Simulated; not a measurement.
# C_O (−1) in a 54-atom cell of CaO (Fm-3m), part 2 of 2

How does the lattice of CaO (Fm-3m) respond to C_O at charge −1, and which states lie at the filling edge? The model is a cell of 54 host atoms with 1 O taken out and 1 C put in.

Plane-wave PAW DFT, r2SCAN; relaxation and single points of a defect supercell at fixed charge in a uniform background.

So far: Set-up; Geometry, r2SCAN.

### Step 3. Single point

Level of this step: plane-wave PAW DFT, r2SCAN; single point of a charged defect supercell on the structure relaxed with r2SCAN; PAW set soft_1.

Defect states can disperse in a cell of this size, so the energy is taken again at a 2×2×2 shifted mesh, on the relaxed structure. This run also reports how far each state near the gap is spread, and the spin density at the nuclei.

The sampling is now a 2×2×2 shifted mesh.

File qm1_M1.point/input.yaml:

```yaml
crystal:
  checkpoint: "../qm1_M1.relax.run"
  host: checkpoint
total_charge: -1
basis:
  ecutwfc: 500
  xc_grid: 2
hamiltonian:
  xc: r2scan
  pseudopotentials: { kind: paw, paw: { folder: soft_1 } }
kpoints:
  mp_grid: { grid: [2, 2, 2], shift: [0.5, 0.5, 0.5] }
magnetization:
  spin_polarized: true
  initial_magnetization: 1
  spin_locking: { lock_magnetization: hard }
scf:
  occupations: { method: fermi_dirac, width: 0.01 }
  max_iter: 100
output:
  forces: true
  eigenvalues: true
  charged_corrections:
    epsilon: 3.85
    static_epsilon: 16.67
    defect_position: [0.5, 0.5, 0.5]
  eigenstates: { localisation: true }
  populations: true
  efg: {}
checkpoint:
  read: "../qm1_M1.relax.run"
  write: "../qm1_M1.point.run"
  compress: false
  write_wavefunctions: false
  write_every: 100000
```

Started as:

```console
> dft run input.yaml --threads 4 --pin off --max-ram 15073MiB --backend cpu --events-out ev --progress --plain --runs-dir out
```

Numbers of over 12 decimals in the logs are rounded to 6 here.

What it wrote:

```text
[...]
crystal.checkpoint: the structure is that of <dir>, a `relax` run, at its step 9: its result, under r2scan at a charge of -1 e; 54 atoms read, 0 with a starting moment; crystal.structure_sha256 for this input is
[...]
Crystal: 54 atoms, lattice volume = 744.345 Å³
Basis set: ecut = 500 eV, 18883 PW (Γ), exchange–correlation on 150×150×150 points (8 copies of the dense FFT grid, shifted against one another)
Bands: 270, of which v1, the nominal top of the filled ones, is band 216 counted from 1 (215 counted from 0)
Symmetry: 1 space group operations
[...]
k-points: 4 of 8 (time reversal used)
[...]
Stability of the state it starts from, as read at its close in the collinear treatment: not read, because the mixer in use, unlike msr1, does not test its closes by its own steps (another_mixer); its run was given moments
Starting moments: Σ|m| = 1 μB on 54 of 54 sites; this step starts from the density that it was given
[...]
SCF iter  13: F=-64306.989545 eV  HF=-64306.989545 eV  |F-HF|=7.42e-10  |Δ(HF+E_count)|=   2.71e-8  Δρ=6.82e-7 (↑4.76e-7 ↓6.82e-7)  dr2=5.34e-9  dr2_τ=4.56e-11  dr2_m=3.46e-10  M=1.000 μB ∫|m|=1.109 μB  ethr=3.20e-12  ⟨swp⟩=4.5  Hψ=5765  notcnv=0
SCF 1 converged in 13 iterations: F = -64306.989545 eV  dr2 = 5.34e-9
[...]
this state was not tested for a lower state beside it, because the mixer in use, unlike msr1, does not test its closes by its own steps (another_mixer; see scf.mixing.algorithm and scf.lower_state_search)
SCF converged after 13 iterations
Magnetization: 1.0000 μB (216.0000 up, 215.0000 down)
Absolute magnetization: 1.1161 μB (∫|ρ↑−ρ↓|, with the PAW one-centre terms)
[...]
Per-site moments (μB) at R_I (Å): [(0.000392568, 0.975489), (1.622190245833288e-5, 0.988464), (-0.000103378, 0.969895), [... 51 left out ...]
Free energy (F): -64306.989545 eV
[...]
Internal energy: -64306.989545 eV  (E = F + TS)
E sigma→0 (E₀):  -64306.989545 eV
Fermi energy:    10.363078 (↑ 10.716147, ↓ 10.363078) eV
[...]
--- Forces (eV/Å), atoms counted from 1 ---
  atom   1  Ca    -0.00152757     0.00027271     0.00062631
  atom   2  O      0.00271271    -0.00307418    -0.00282857
  [... 9 atoms left out ...]
  atom  12  O      0.00584201    -0.01904910    -0.00892503
  [... 11 atoms left out ...]
  atom  24  O     -0.01199612     0.00838076    -0.01130050
  [... 3 atoms left out ...]
  atom  28  C     -0.00035374     0.00465227     0.00300513
  atom  29  Ca     0.04113698     0.04162100     0.02561769
  [... 3 atoms left out ...]
  atom  33  Ca    -0.03013689    -0.04787070     0.02481132
  [... 1 atom left out ...]
  atom  35  Ca     0.04655286     0.02443465    -0.01761247
  [... 8 atoms left out ...]
  atom  44  O     -0.00171322     0.01445366     0.01049575
  atom  45  Ca    -0.04461306    -0.02734141     0.01778319
  [... 1 atom left out ...]
  atom  47  Ca     0.02927974     0.03980865    -0.02422800
  [... 3 atoms left out ...]
  atom  51  Ca    -0.04183413    -0.04435260    -0.02499898
  [... 3 atoms left out ...]
  max |Σ_I F_I| component: 3.05e-2 eV/Å
--- PAW observables at the nuclei: V_zz in 10²¹ V/m², potentials from the cell's mean, atoms counted from 1 ---
  [... 22 lines on atoms farther from the defect left out ...]
  atom  12  O  V_zz =    -0.418207   η = 0.1452   by run symmetry: allowed
            electrostatic potential = -624.760383 V   contact ρ = 2155.154829 e/Å³   contact ρ_s (e/Å³): all electrons +0.024661, valence +0.033203
  [... 22 lines on atoms farther from the defect left out ...]
  atom  24  O  V_zz =    -0.416548   η = 0.1085   by run symmetry: allowed
[...]
atom  28  C  V_zz =    +5.422107   η = 0.0053   by run symmetry: allowed
[...]
atom  29  Ca V_zz =    -0.733324   η = 0.2101   by run symmetry: allowed
[...]
atom  33  Ca V_zz =    -3.922520   η = 0.0330   by run symmetry: allowed
[...]
atom  35  Ca V_zz =    -3.917099   η = 0.0338   by run symmetry: allowed
[...]
atom  44  O  V_zz =    -0.412871   η = 0.1649   by run symmetry: allowed
[...]
atom  45  Ca V_zz =    -3.898860   η = 0.0343   by run symmetry: allowed
[...]
atom  47  Ca V_zz =    -3.873971   η = 0.0336   by run symmetry: allowed
[...]
atom  51  Ca V_zz =    -0.738145   η = 0.2108   by run symmetry: allowed
[...]
--- Charged-cell corrections in eV (Makov–Payne, q = -1.000 e, ε = 3.850 of the electrons, 16.670 with the ions) ---
[...]
E_corr1          = +0.595995  (monopole, q²α_M/2εL)
  F Makov-Payne    = n/a  (the rows are of the electrons' constant alone; dft place-levels tells what screens the charge)
[...]
--- Band table (eV; the first three rows and the last of 8) ---
[...]
[... further k-points left out ...]
--- Löwdin populations: 54 sites ---
  site symbol       q [e]    m [muB]
     0     Ca      8.3375     0.0002
     1      O      7.3715     0.0000
  [... 9 atoms left out ...]
    11      O      7.3695     0.0048
  [... 11 atoms left out ...]
    23      O      7.3695     0.0049
  [... 3 atoms left out ...]
    27      C      5.8527     0.8730
    28     Ca      8.3374     0.0197
  [... 3 atoms left out ...]
    32     Ca      8.3640    -0.0032
  [... 1 atom left out ...]
    34     Ca      8.3640    -0.0033
  [... 8 atoms left out ...]
    43      O      7.3696     0.0048
    44     Ca      8.3640    -0.0033
  [... 1 atom left out ...]
    46     Ca      8.3640    -0.0032
  [... 3 atoms left out ...]
    50     Ca      8.3375     0.0197
  [... 3 atoms left out ...]
  spilling = 0.019184 (of n_electrons = 431.000000)
```

Run time: 5.3 min. Hardware: 4 threads of Arm Neoverse V1, shared host; peak memory 5.4 GiB; 19 min of CPU time.

Reading the cycles: dr2 is the Hartree energy of the density residual (eV), the measure of convergence; HF is the Harris–Foulkes estimate of the energy, which meets the free energy F at convergence.

Under r2SCAN at a 2×2×2 shifted mesh the largest force component on this structure is 0.05 eV/Å.

States next to the filling edge at the first k-point, on the run's own zero (eigenstates.tsv). The participation number counts the atoms that a state is spread over, of 54; bands count from 0.

| spin | band | energy (eV) | occupation | participation | largest share on | share |
| --- | --- | --- | --- | --- | --- | --- |
| down | 209 | 7.019 | 1.00 | 20.6 | O40 | 0.09 |
| down | 210 | 7.123 | 1.00 | 28.7 | O20 | 0.04 |
| down | 211 | 7.252 | 1.00 | 28.3 | O52 | 0.05 |
| down | 212 | 7.257 | 1.00 | 27.4 | O30 | 0.05 |
| down | 213 | 9.836 | 1.00 | 2.5 | C28 | 0.63 |
| down | 214 | 9.866 | 1.00 | 2.4 | C28 | 0.63 |
| down | 215 | 10.939 | 0.00 | 2.9 | C28 | 0.57 |
| down | 216 | 12.090 | 0.00 | 45.6 | Ca9 | 0.03 |
| down | 217 | 12.098 | 0.00 | 45.2 | Ca9 | 0.03 |
| down | 218 | 12.136 | 0.00 | 46.2 | Ca27 | 0.03 |
| down | 219 | 12.572 | 0.00 | 45.1 | Ca1 | 0.03 |
| up | 210 | 7.118 | 1.00 | 28.2 | O52 | 0.05 |
| up | 211 | 7.244 | 1.00 | 26.6 | O30 | 0.05 |
| up | 212 | 7.249 | 1.00 | 28.3 | O52 | 0.05 |
| up | 213 | 8.668 | 1.00 | 2.3 | C28 | 0.66 |
| up | 214 | 9.570 | 1.00 | 2.4 | C28 | 0.64 |
| up | 215 | 9.594 | 1.00 | 2.4 | C28 | 0.64 |
| up | 216 | 12.076 | 0.00 | 46.0 | Ca9 | 0.03 |
| up | 217 | 12.088 | 0.00 | 45.7 | Ca49 | 0.03 |
| up | 218 | 12.123 | 0.00 | 46.1 | Ca27 | 0.03 |
| up | 219 | 12.553 | 0.00 | 45.3 | Ca29 | 0.03 |
| up | 220 | 12.563 | 0.00 | 45.3 | Ca1 | 0.03 |

Under r2SCAN at the first k-point of a 2×2×2 shifted mesh, the highest filled state is spin down, spread over 2 of 54 atoms, and the lowest empty one, 1.07 eV above it, is spin down, spread over 3 of 54 atoms.

Valence electrons by atom (Löwdin), nearest atoms first, with the excess over far atoms of the same element, which can also hold differences between inequivalent host sites (the log counts sites from 0):

```csv
atom,distance from the centre (Å),electrons,excess
C28,0.00,5.853,-
Ca29,2.36,8.337,0.000
Ca51,2.37,8.337,0.000
Ca45,2.44,8.364,0.027
Ca33,2.44,8.364,0.027
Ca47,2.44,8.364,0.026
Ca35,2.44,8.364,0.027
O24,3.42,7.369,-0.003
```

The largest moments in the atoms' spheres: C28 0.56, Ca29 0.04, Ca51 0.04, O50 0.01, O6 0.01, O32 0.01 μB.

Isotropic hyperfine couplings from the contact spin densities (Fermi contact term with core polarisation, no dipolar part), the largest:

| atom | isotope | distance from the centre (Å) | contact spin density (e/Å³) | A (MHz) |
| --- | --- | --- | --- | --- |
| Ca51 | 43Ca | 2.37 | 1.31 | -58.4 |
| Ca29 | 43Ca | 2.36 | 1.31 | -58.3 |
| C28 | 13C | 0.00 | 0.260 | 43.3 |
| Ca35 | 43Ca | 2.44 | -0.120 | 5.4 |
| Ca45 | 43Ca | 2.44 | -0.120 | 5.4 |
| Ca33 | 43Ca | 2.44 | -0.118 | 5.3 |
| Ca47 | 43Ca | 2.44 | -0.118 | 5.3 |
| O50 | 17O | 4.79 | 0.0416 | -3.7 |
| O6 | 17O | 4.79 | 0.0414 | -3.7 |
| O32 | 17O | 3.43 | 0.0253 | -2.3 |

From the caveats of place-levels on the r2SCAN run of this state at a 2×2×2 shifted mesh, each cut to its opening words:

- charge −1 (1 μB): its alignment with the host at atomic sites is doubtful: the cell is too small to show whether the defect's potential has decayed: take a larger one
- charge −1 (1 μB): flagged: stability check not made

### Step 4. Outcome

* charge: −1
* total moment: 1.00 μB, locked in the input
* energy gained in the first finished relaxation of this state as set up: 0.83 eV, from the randomly displaced start
* largest displacement from the ideal sites: 0.07 Å
* neighbours of C28: Ca 2.37, Ca 2.37, Ca 2.44, Ca 2.44, Ca 2.44, Ca 2.44 Å
* correction by place-levels, image charge and alignment (r2SCAN): 0.12 eV
* move of C28 off its site: 0.00 Å
* highest filled state at the first k-point: spin down, spread over 2 of 54 atoms
* lowest empty state at the first k-point: 1.07 eV above it, spin down, spread over 3 of 54 atoms
* largest moment in an atom's sphere: 0.56 μB on C28
* largest contact hyperfine coupling: -58 MHz (43Ca, Ca51)

What this shows: At charge −1 the cell relaxes by 0.83 eV from its start (a figure that depends in part on that start) in its first finished relaxation; after the last one (r2SCAN) atoms stand up to 0.07 Å from the ideal sites; at the first k-point the highest filled state is spread over 2 of 54 atoms and the lowest empty one lies 1.07 eV above it. place-levels (r2SCAN) holds charge −1 at 1 μB, and puts (0/−1) at 2.63 eV and (−1/−2) at 3.64 eV above the valence top, with a gap of 4.20 eV. The energy fell by 0.829 eV from the randomly displaced start; against the sites as typed, O16 ends farthest off, by 0.07 Å, once the mean shift is taken out. Against a neutral run at the same places, place-levels reads the difference in charge as narrow (1.21 Å where it is widest against the cell, wide from 1.44 Å); the carrier so read can be that of either run. Keep in mind: r2SCAN makes the gap too small and tends to spread out bound carriers.

[Logs are printed without paths, hosts, clocks, repeated set-up lines and the standing remarks that a program may print on its own settings, such as how far it seeks lower states.]

[Hosts, paths, dates, database ids (printed as entryN), source tags and the programs' standing remarks are cut or masked in the printed files.]

[A defect's name tells the site on which it was built; relaxed atoms can leave that site.]

[For some hosts the program warned that the k-mesh of the response run may be too coarse for force constants and the static dielectric constant; such warnings are not shown here.]
